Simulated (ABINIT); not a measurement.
# CdS (Greenockite): G0W0 in ABINIT against the wavefunction cutoff in GW

How does the gap of CdS (Greenockite) converge in the wavefunction cutoff in GW?

Calculated with ABINIT 10.8.3; PBE and many-body steps on it, plane waves.

The database entry behind the starting cell differs from later determinations by our own check (about 0.35 % long), so it need not match the best structure at ambient conditions.

## 1. The structure

It takes space group P6_3mc (No. 186, hexagonal). Conventional cell: a = 4.150 Å, b = 4.150 Å, c = 6.737 Å, α = 90.00°, β = 90.00°, γ = 120.00°. Nearest to Cd lie 4 S at 2.53 to 2.54 Å. S has 4 Cd at 2.53 to 2.54 Å nearest. Farther neighbours and most contacts between anions are not listed.

The cell and positions come from the Crystallography Open Database and are kept as given unless a step says otherwise.

## 2. Screening, 3×3×2 mesh, 67 bands, screening to 106.1 eV

This step: ABINIT 10.8.3; RPA screening on PBE, plane waves, norm-conserving pseudopotentials.

The RPA dielectric matrix is built and inverted for each q.

The input, run.abi:

```
acell 3*1.0 Angstrom
rprim 
  4.149999999997 0.000000000001 0.000000000000
  -2.074999999999 3.594005425702 0.000000000000
  0.000000000000 0.000000000000 6.737000000000
ntypat 2
znucl 48 16
natom 4
typat 1 1 2 2
xred 
  0.333333333333 0.666666666667 0.000000000000
  0.666666666667 0.333333333333 0.500000000000
  0.333333333333 0.666666666667 0.375000000000
  0.666666666667 0.333333333333 0.875000000000
pp_dirpath "pseudos"
pseudos "Cd.upf, S.upf"
ecut 47
ngkpt 3 3 2
nshiftk 1
shiftk 0 0 0
kptopt 1
chksymbreak 0
istwfk *1
occopt 1
irdwfk 1
optdriver 3
nband 67
ecuteps 3.9
inclvkb 2
awtr 1
symchi 1
ecutwfn 14.1
indata_prefix "in"
outdata_prefix "out"
tmpdata_prefix "tmp"
```

Command:

```bash
> OMP_NUM_THREADS=1 mpirun -n 4 abinit run.abi > log
```

Output:

```text
.Version 10.8.3 of ABINIT. v10.8.2 released Aug 2026.

 Symmetries : space group P6_3 m c (#186); Bravais hP (primitive hexag.)
[... echo of the input left out ...]
== DATASET  1 ==================================================================
-   mpi_nproc: 4, omp_nthreads: 1 (-1 if OMP is not activated)

--- !DatasetInfo
iteration_state: {dtset: 1, }
dimensions: {natom: 4, nkpt: 6, mband: 67, nsppol: 1, nspinor: 1, nspden: 1, mpw: 1761, }
cutoff_energies: {ecut:  14.1, pawecutdg:  -1.0, }
electrons: {nelect:   5.20000000E+01, charge:   0.00000000E+00, occopt:   1.00000000E+00, tsmear:   1.00000000E-02, }

 SCREENING: Calculation of the susceptibility and dielectric matrices

 Based on a program developped by R.W. Godby, V. Olevano, G. Onida, and L. Reining.
 Incorporated in ABINIT by V. Olevano, G.-M. Rignanese, and M. Torrent.
.Using double precision arithmetic ; gwpc =  8

[... cell and pseudopotentials left out ...]
--------------------------------------------------------------------------------

 ==== K-mesh for the wavefunctions ====
 Number of points in the irreducible wedge :     6
[... list of points left out ...]
 Together with 12 symmetry operations and time-reversal symmetry
 yields    18 points in the full Brillouin Zone.

 ==== Q-mesh for the screening function ====
 Number of points in the irreducible wedge :     6
[... list of points left out ...]
 Together with 12 symmetry operations and time-reversal symmetry
 yields    18 points in the full Brillouin Zone.

 setmesh: FFT mesh size selected  =    18x   18x   36
          total number of points  =        11664

 vcoul_init : cutoff-mode = AUXILIARY_FUNCTION
 q-points for optical limit:   1
     1)      0.000010    0.000020    0.000030

- screening: taking advantage of time-reversal symmetry
- Maximum band index for partially occupied states nbvw = 26
- Remaining bands to be divided among processors   nbcw = 41
- Number of bands treated by each node ~10

 Number of electrons calculated from density =   51.5415; Expected =   52.0000
 average of density, n =  0.076009
 r_s =    1.4645
 omega_plasma =   26.5943 [eV]

 calculating chi0 at frequencies [eV] :
  1    0.000000E+00    0.000000E+00
  2    0.000000E+00    2.659434E+01

--------------------------------------------------------------------------------
  q-point number  1        q = ( 0.000000, 0.000000, 0.000000) [r.l.u.]
--------------------------------------------------------------------------------
[... chi0 elements left out ...]
 For q-point:  0.000010 0.000020 0.000030
  dielectric constant =  13.9613
  dielectric constant without local fields =  14.8118

  Average fulfillment of the sum rule on Im[epsilon] for q-point    1 :     28.88  [%]
[... wings left out ...]
  q-point number  2        q = ( 0.333333, 0.000000, 0.000000) [r.l.u.]
--------------------------------------------------------------------------------
[... chi0 elements left out ...]
  Average fulfillment of the sum rule on Im[epsilon] for q-point    2 :     33.69  [%]

 [... 4 further q-points ...]
```

It took 7.5 s on 4 MPI ranks of Intel Xeon Platinum 8488C (Sapphire Rapids), shared host; peak memory 0.48 GiB.

Numbers from this step:

| Item | Value |
| --- | --- |
| ε∞ with local fields, on this mesh, along the program's q direction | 13.96 |
| the same without local fields | 14.81 |
| plasma frequency | 26.59 eV |
| plane waves in the screening matrix | 251 |

Local fields lower ε∞ by 6 %. On a Γ-centred mesh this coarse the value itself is usually too large, while a short band sum pulls it down.

## 3. 14.1 Ha

This step: G0W0 on PBE, plane waves, norm-conserving pseudopotentials.

run.abi: that of step 2 with these lines changed.

```diff
@@ -25,8 +25,15 @@
 irdwfk 1
-optdriver 3
+optdriver 4
 nband 67
+gwcalctyp 0
+ecutsigx 14.1
+symsigma 1
+nkptgw 1
+kptgw 
+  0.0000000000 0.0000000000 0.0000000000
+bdgw 
+  25 28
 ecuteps 3.9
-inclvkb 2
-awtr 1
-symchi 1
+irdscr 1
+ppmodel 1
 ecutwfn 14.1
```

Output:

```text
.Version 10.8.3 of ABINIT. v10.8.2 released Aug 2026.

 Symmetries : space group P6_3 m c (#186); Bravais hP (primitive hexag.)
[... echo of the input left out ...]
== DATASET  1 ==================================================================
-   mpi_nproc: 4, omp_nthreads: 1 (-1 if OMP is not activated)

--- !DatasetInfo
iteration_state: {dtset: 1, }
dimensions: {natom: 4, nkpt: 6, mband: 67, nsppol: 1, nspinor: 1, nspden: 1, mpw: 1761, }
cutoff_energies: {ecut:  14.1, pawecutdg:  -1.0, }
electrons: {nelect:   5.20000000E+01, charge:   0.00000000E+00, occopt:   1.00000000E+00, tsmear:   1.00000000E-02, }

 SIGMA: Calculation of the GW corrections

 Based on a program developped by R.W. Godby, V. Olevano, G. Onida, and L. Reining.
 Incorporated in ABINIT by V. Olevano, G.-M. Rignanese, and M. Torrent.
.Using double precision arithmetic ; gwpc =  8

[... cell and pseudopotentials left out ...]
--------------------------------------------------------------------------------

 ==== K-mesh for the wavefunctions ====
 Number of points in the irreducible wedge :     6
[... list of points left out ...]
 Together with 12 symmetry operations and time-reversal symmetry
 yields    18 points in the full Brillouin Zone.

 ==== Q-mesh for screening function ====
 Number of points in the irreducible wedge :     6
[... list of points left out ...]
 Together with 12 symmetry operations and time-reversal symmetry
 yields    18 points in the full Brillouin Zone.

 vcoul_init : cutoff-mode = AUXILIARY_FUNCTION
 q-points for optical limit:   1
     1)      0.000010    0.000020    0.000030
 setmesh: FFT mesh size selected  =    27x   27x   48
          total number of points  =        34992

 Number of electrons calculated from density =   51.5415; Expected =   52.0000
 average of density, n =  0.076009
 r_s =    1.4645
 omega_plasma =   26.5943 [eV]

 === KS Band Gaps ===
  >>>> For spin  1
   Minimum direct gap =   1.1750 [eV], located at k-point      :   0.0000  0.0000  0.0000
   Fundamental gap    =   1.1750 [eV], Top of valence bands at :   0.0000  0.0000  0.0000
                                       Bottom of conduction at :   0.0000  0.0000  0.0000
 SIGMA fundamental parameters:
 PLASMON POLE MODEL  1
 number of plane-waves for SigmaX                 1761
 number of plane-waves for SigmaC and W            251
 number of plane-waves for wavefunctions          1761
 number of bands                                    67
 number of independent spin polarizations            1
 number of spinorial components                      1
 number of k-points in IBZ                           6
 number of q-points in IBZ                           6
 number of symmetry operations                      12
 number of k-points in BZ                           18
 number of q-points in BZ                           18
 number of frequencies for dSigma/dE                 9
 frequency step for dSigma/dE [eV]                0.25
 number of omega for Sigma on real axis              0
 max omega for Sigma on real axis  [eV]           0.00
 zcut for avoiding poles [eV]                     0.10

 EPSILON^-1 parameters (SCR file):
 dimension of the eps^-1 matrix on file            251
 dimension of the eps^-1 matrix used               251
 number of plane-waves for wavefunctions          1761
 number of bands                                    67
 number of q-points in IBZ                           6
 number of frequencies                               2
 number of real frequencies                          1
 number of imag frequencies                          1

 matrix elements of self-energy operator (all in [eV])

 Perturbative Calculation

--- !SelfEnergy_ee
iteration_state: {dtset: 1, }
kpoint     : [   0.000,    0.000,    0.000, ]
spin       : 1
KS_gap     :    1.175
QP_gap     :    1.935
Delta_QP_KS:    0.760
data: !SigmaeeData |
     Band     E0 <VxcDFT>   SigX SigC(E0)      Z dSigC/dE  Sig(E)    E-E0       E
       25   4.259 -15.105 -17.815   2.815   0.782  -0.279 -15.022   0.083   4.342
       26   4.259 -15.105 -17.815   2.815   0.782  -0.279 -15.022   0.083   4.342
       27   5.434 -10.462  -6.367  -3.058   0.813  -0.231  -9.619   0.843   6.277
       28   7.023 -10.761  -6.277  -3.208   0.814  -0.229  -9.723   1.038   8.061

== END DATASET(S) ==============================================================
================================================================================

 -outvars: echo values of variables after computation  --------
           etotal      0.0000000000E+00
            nband          67
             nkpt           6
          spgroup         186
 [... the other variables as echoed above ...]

 Calculation completed.
```

Elapsed: 3.3 s, on 4 MPI ranks; peak memory 0.49 GiB; 12 s of CPU time.

This step gave:

- G0W0 gap on the points computed: 1.935 eV
- starting gap on the mesh: 1.175 eV
- k of the valence top: 0, 0, 0
- k of the conduction bottom: 0, 0, 0
- Z at the valence top: 0.782
- Z at the conduction bottom: 0.813
- least direct G0W0 gap on the computed points: 1.935 eV

## 4. Screening, 3×3×2 mesh, 67 bands, screening to 106.1 eV

This step: RPA screening on PBE, plane waves, norm-conserving pseudopotentials.

run.abi: that of step 3 with these lines changed.

```diff
@@ -25,16 +25,9 @@
 irdwfk 1
-optdriver 4
+optdriver 3
 nband 67
-gwcalctyp 0
-ecutsigx 14.1
-symsigma 1
-nkptgw 1
-kptgw 
-  0.0000000000 0.0000000000 0.0000000000
-bdgw 
-  25 28
 ecuteps 3.9
-irdscr 1
-ppmodel 1
-ecutwfn 14.1
+inclvkb 2
+awtr 1
+symchi 1
+ecutwfn 23.5
 indata_prefix "in"
```

Output:

```text
.Version 10.8.3 of ABINIT. v10.8.2 released Aug 2026.

 Symmetries : space group P6_3 m c (#186); Bravais hP (primitive hexag.)
[... echo of the input left out ...]
== DATASET  1 ==================================================================
-   mpi_nproc: 4, omp_nthreads: 1 (-1 if OMP is not activated)

--- !DatasetInfo
iteration_state: {dtset: 1, }
dimensions: {natom: 4, nkpt: 6, mband: 67, nsppol: 1, nspinor: 1, nspden: 1, mpw: 3708, }
cutoff_energies: {ecut:  23.5, pawecutdg:  -1.0, }
electrons: {nelect:   5.20000000E+01, charge:   0.00000000E+00, occopt:   1.00000000E+00, tsmear:   1.00000000E-02, }

 SCREENING: Calculation of the susceptibility and dielectric matrices

 Based on a program developped by R.W. Godby, V. Olevano, G. Onida, and L. Reining.
 Incorporated in ABINIT by V. Olevano, G.-M. Rignanese, and M. Torrent.
.Using double precision arithmetic ; gwpc =  8

[... cell and pseudopotentials left out ...]
--------------------------------------------------------------------------------

 ==== K-mesh for the wavefunctions ====
 Number of points in the irreducible wedge :     6
[... list of points left out ...]
 Together with 12 symmetry operations and time-reversal symmetry
 yields    18 points in the full Brillouin Zone.

 ==== Q-mesh for the screening function ====
 Number of points in the irreducible wedge :     6
[... list of points left out ...]
 Together with 12 symmetry operations and time-reversal symmetry
 yields    18 points in the full Brillouin Zone.

 setmesh: FFT mesh size selected  =    24x   24x   40
          total number of points  =        23040

 vcoul_init : cutoff-mode = AUXILIARY_FUNCTION
 q-points for optical limit:   1
     1)      0.000010    0.000020    0.000030

- screening: taking advantage of time-reversal symmetry
- Maximum band index for partially occupied states nbvw = 26
- Remaining bands to be divided among processors   nbcw = 41
- Number of bands treated by each node ~10

 Number of electrons calculated from density =   51.9608; Expected =   52.0000
 average of density, n =  0.076628
 r_s =    1.4605
 omega_plasma =   26.7023 [eV]

 calculating chi0 at frequencies [eV] :
  1    0.000000E+00    0.000000E+00
  2    0.000000E+00    2.670228E+01

--------------------------------------------------------------------------------
  q-point number  1        q = ( 0.000000, 0.000000, 0.000000) [r.l.u.]
--------------------------------------------------------------------------------
[... chi0 elements left out ...]
 For q-point:  0.000010 0.000020 0.000030
  dielectric constant =  13.8164
  dielectric constant without local fields =  14.6569

  Average fulfillment of the sum rule on Im[epsilon] for q-point    1 :     28.96  [%]
[... wings left out ...]
  q-point number  2        q = ( 0.333333, 0.000000, 0.000000) [r.l.u.]
--------------------------------------------------------------------------------
[... chi0 elements left out ...]
  Average fulfillment of the sum rule on Im[epsilon] for q-point    2 :     33.72  [%]

 [... 4 further q-points ...]
```

The job ended after 13 s (4 MPI ranks; peak memory 0.71 GiB; 53 s of CPU time).

Numbers from this step:

| Property | Result |
| --- | --- |
| ε∞ with local fields, on this mesh, along the program's q direction | 13.82 |
| the same without local fields | 14.66 |
| plasma frequency | 26.70 eV |
| plane waves in the screening matrix | 251 |

## 5. 23.5 Ha

The self-energy is evaluated for the states that the input lists, and the levels follow from it, in one-shot runs by the linearised quasiparticle equation.

This step: G0W0 on PBE, plane waves, norm-conserving pseudopotentials.

run.abi: that of step 4 with these lines changed.

```diff
@@ -25,8 +25,15 @@
 irdwfk 1
-optdriver 3
+optdriver 4
 nband 67
+gwcalctyp 0
+ecutsigx 23.5
+symsigma 1
+nkptgw 1
+kptgw 
+  0.0000000000 0.0000000000 0.0000000000
+bdgw 
+  25 28
 ecuteps 3.9
-inclvkb 2
-awtr 1
-symchi 1
+irdscr 1
+ppmodel 1
 ecutwfn 23.5
```

Output:

```text
.Version 10.8.3 of ABINIT. v10.8.2 released Aug 2026.

 Symmetries : space group P6_3 m c (#186); Bravais hP (primitive hexag.)
[... echo of the input left out ...]
== DATASET  1 ==================================================================
-   mpi_nproc: 4, omp_nthreads: 1 (-1 if OMP is not activated)

--- !DatasetInfo
iteration_state: {dtset: 1, }
dimensions: {natom: 4, nkpt: 6, mband: 67, nsppol: 1, nspinor: 1, nspden: 1, mpw: 3708, }
cutoff_energies: {ecut:  23.5, pawecutdg:  -1.0, }
electrons: {nelect:   5.20000000E+01, charge:   0.00000000E+00, occopt:   1.00000000E+00, tsmear:   1.00000000E-02, }

 SIGMA: Calculation of the GW corrections

 Based on a program developped by R.W. Godby, V. Olevano, G. Onida, and L. Reining.
 Incorporated in ABINIT by V. Olevano, G.-M. Rignanese, and M. Torrent.
.Using double precision arithmetic ; gwpc =  8

[... cell and pseudopotentials left out ...]
--------------------------------------------------------------------------------

 ==== K-mesh for the wavefunctions ====
 Number of points in the irreducible wedge :     6
[... list of points left out ...]
 Together with 12 symmetry operations and time-reversal symmetry
 yields    18 points in the full Brillouin Zone.

 ==== Q-mesh for screening function ====
 Number of points in the irreducible wedge :     6
[... list of points left out ...]
 Together with 12 symmetry operations and time-reversal symmetry
 yields    18 points in the full Brillouin Zone.

 vcoul_init : cutoff-mode = AUXILIARY_FUNCTION
 q-points for optical limit:   1
     1)      0.000010    0.000020    0.000030
 setmesh: FFT mesh size selected  =    30x   30x   60
          total number of points  =        54000

 Number of electrons calculated from density =   51.9608; Expected =   52.0000
[...]
number of k-points in IBZ                           6
 number of q-points in IBZ                           6
 number of symmetry operations                      12
 number of k-points in BZ                           18
 number of q-points in BZ                           18
 number of frequencies for dSigma/dE                 9
 frequency step for dSigma/dE [eV]                0.25
 number of omega for Sigma on real axis              0
 max omega for Sigma on real axis  [eV]           0.00
 zcut for avoiding poles [eV]                     0.10

 EPSILON^-1 parameters (SCR file):
 dimension of the eps^-1 matrix on file            251
 dimension of the eps^-1 matrix used               251
 number of plane-waves for wavefunctions          3693
 number of bands                                    67
 number of q-points in IBZ                           6
 number of frequencies                               2
 number of real frequencies                          1
 number of imag frequencies                          1

 matrix elements of self-energy operator (all in [eV])

 Perturbative Calculation

--- !SelfEnergy_ee
iteration_state: {dtset: 1, }
kpoint     : [   0.000,    0.000,    0.000, ]
spin       : 1
KS_gap     :    1.175
QP_gap     :    2.062
Delta_QP_KS:    0.887
data: !SigmaeeData |
     Band     E0 <VxcDFT>   SigX SigC(E0)      Z dSigC/dE  Sig(E)    E-E0       E
       25   4.259 -15.266 -18.180   2.856   0.780  -0.282 -15.312  -0.046   4.213
       26   4.259 -15.266 -18.180   2.856   0.780  -0.282 -15.312  -0.046   4.213
       27   5.434 -10.631  -6.533  -3.062   0.812  -0.231  -9.790   0.841   6.275
       28   7.023 -10.967  -6.492  -3.213   0.813  -0.230  -9.941   1.027   8.049

== END DATASET(S) ==============================================================
================================================================================

 -outvars: echo values of variables after computation  --------
           etotal      0.0000000000E+00
            nband          67
             nkpt           6
          spgroup         186
 [... the other variables as echoed above ...]

 Calculation completed.
```

Run time: 3.5 s. Hardware: 4 MPI ranks; peak memory 0.6 GiB; 13 s of CPU time.

This step gave:

| Item | Value |
| --- | --- |
| G0W0 gap on the points computed | 2.062 eV |
| starting gap on the mesh | 1.175 eV |
| k of the valence top | 0, 0, 0 |
| k of the conduction bottom | 0, 0, 0 |
| Z at the valence top | 0.78 |
| Z at the conduction bottom | 0.812 |
| least direct G0W0 gap on the computed points | 2.062 eV |

The gap on the mesh goes from 1.18 eV to 2.06 eV, a correction of +0.89 eV.

## 6. Screening, 3×3×2 mesh, 67 bands, screening to 106.1 eV

This step: RPA screening on PBE, plane waves, norm-conserving pseudopotentials.

run.abi: that of step 5 with these lines changed.

```diff
@@ -25,16 +25,9 @@
 irdwfk 1
-optdriver 4
+optdriver 3
 nband 67
-gwcalctyp 0
-ecutsigx 23.5
-symsigma 1
-nkptgw 1
-kptgw 
-  0.0000000000 0.0000000000 0.0000000000
-bdgw 
-  25 28
 ecuteps 3.9
-irdscr 1
-ppmodel 1
-ecutwfn 23.5
+inclvkb 2
+awtr 1
+symchi 1
+ecutwfn 35.2
 indata_prefix "in"
```

Output:

```text
.Version 10.8.3 of ABINIT. v10.8.2 released Aug 2026.

 Symmetries : space group P6_3 m c (#186); Bravais hP (primitive hexag.)
[... echo of the input left out ...]
== DATASET  1 ==================================================================
-   mpi_nproc: 4, omp_nthreads: 1 (-1 if OMP is not activated)

--- !DatasetInfo
iteration_state: {dtset: 1, }
dimensions: {natom: 4, nkpt: 6, mband: 67, nsppol: 1, nspinor: 1, nspden: 1, mpw: 6802, }
cutoff_energies: {ecut:  35.2, pawecutdg:  -1.0, }
[...]
--------------------------------------------------------------------------------
[... chi0 elements left out ...]
 For q-point:  0.000010 0.000020 0.000030
  dielectric constant =  13.7892
  dielectric constant without local fields =  14.6274

  Average fulfillment of the sum rule on Im[epsilon] for q-point    1 :     28.98  [%]
[... wings left out ...]
  q-point number  2        q = ( 0.333333, 0.000000, 0.000000) [r.l.u.]
--------------------------------------------------------------------------------
[... chi0 elements left out ...]
  Average fulfillment of the sum rule on Im[epsilon] for q-point    2 :     33.73  [%]

 [... 4 further q-points ...]
```

Elapsed: 23 s, on 4 MPI ranks; peak memory 1 GiB.

This step gave:

* ε∞ with local fields, on this mesh, along the program's q direction: 13.79
* the same without local fields: 14.63
* plasma frequency: 26.71 eV
* plane waves in the screening matrix: 251

(Part 1 of 2 ends here.)

[Paths, hosts, dates, memory and timing lines, banners, echoed tables and standing remarks are left out of the program output.]

[Logs are printed without paths, hosts, clocks, repeated set-up lines and the standing remarks that a program may print on its own settings, such as how far it seeks lower states.]

[Runs of the session that timed out or met a known fault of the program may be left out.]

[Hosts, paths, dates, database ids (printed as entryN), source tags and the programs' standing remarks are cut or masked in the printed files.]

[G0W0 gaps are taken among the corrected bands and points alone; a level outside them can change the order at an edge.]

[Where the unnamed code stands beside ABINIT at settings called matched, ABINIT's density can come from a denser mesh and the files from another edition; pairs whose starting gaps differed by over 0.03 eV were left out, so agreement reads better than it is.]
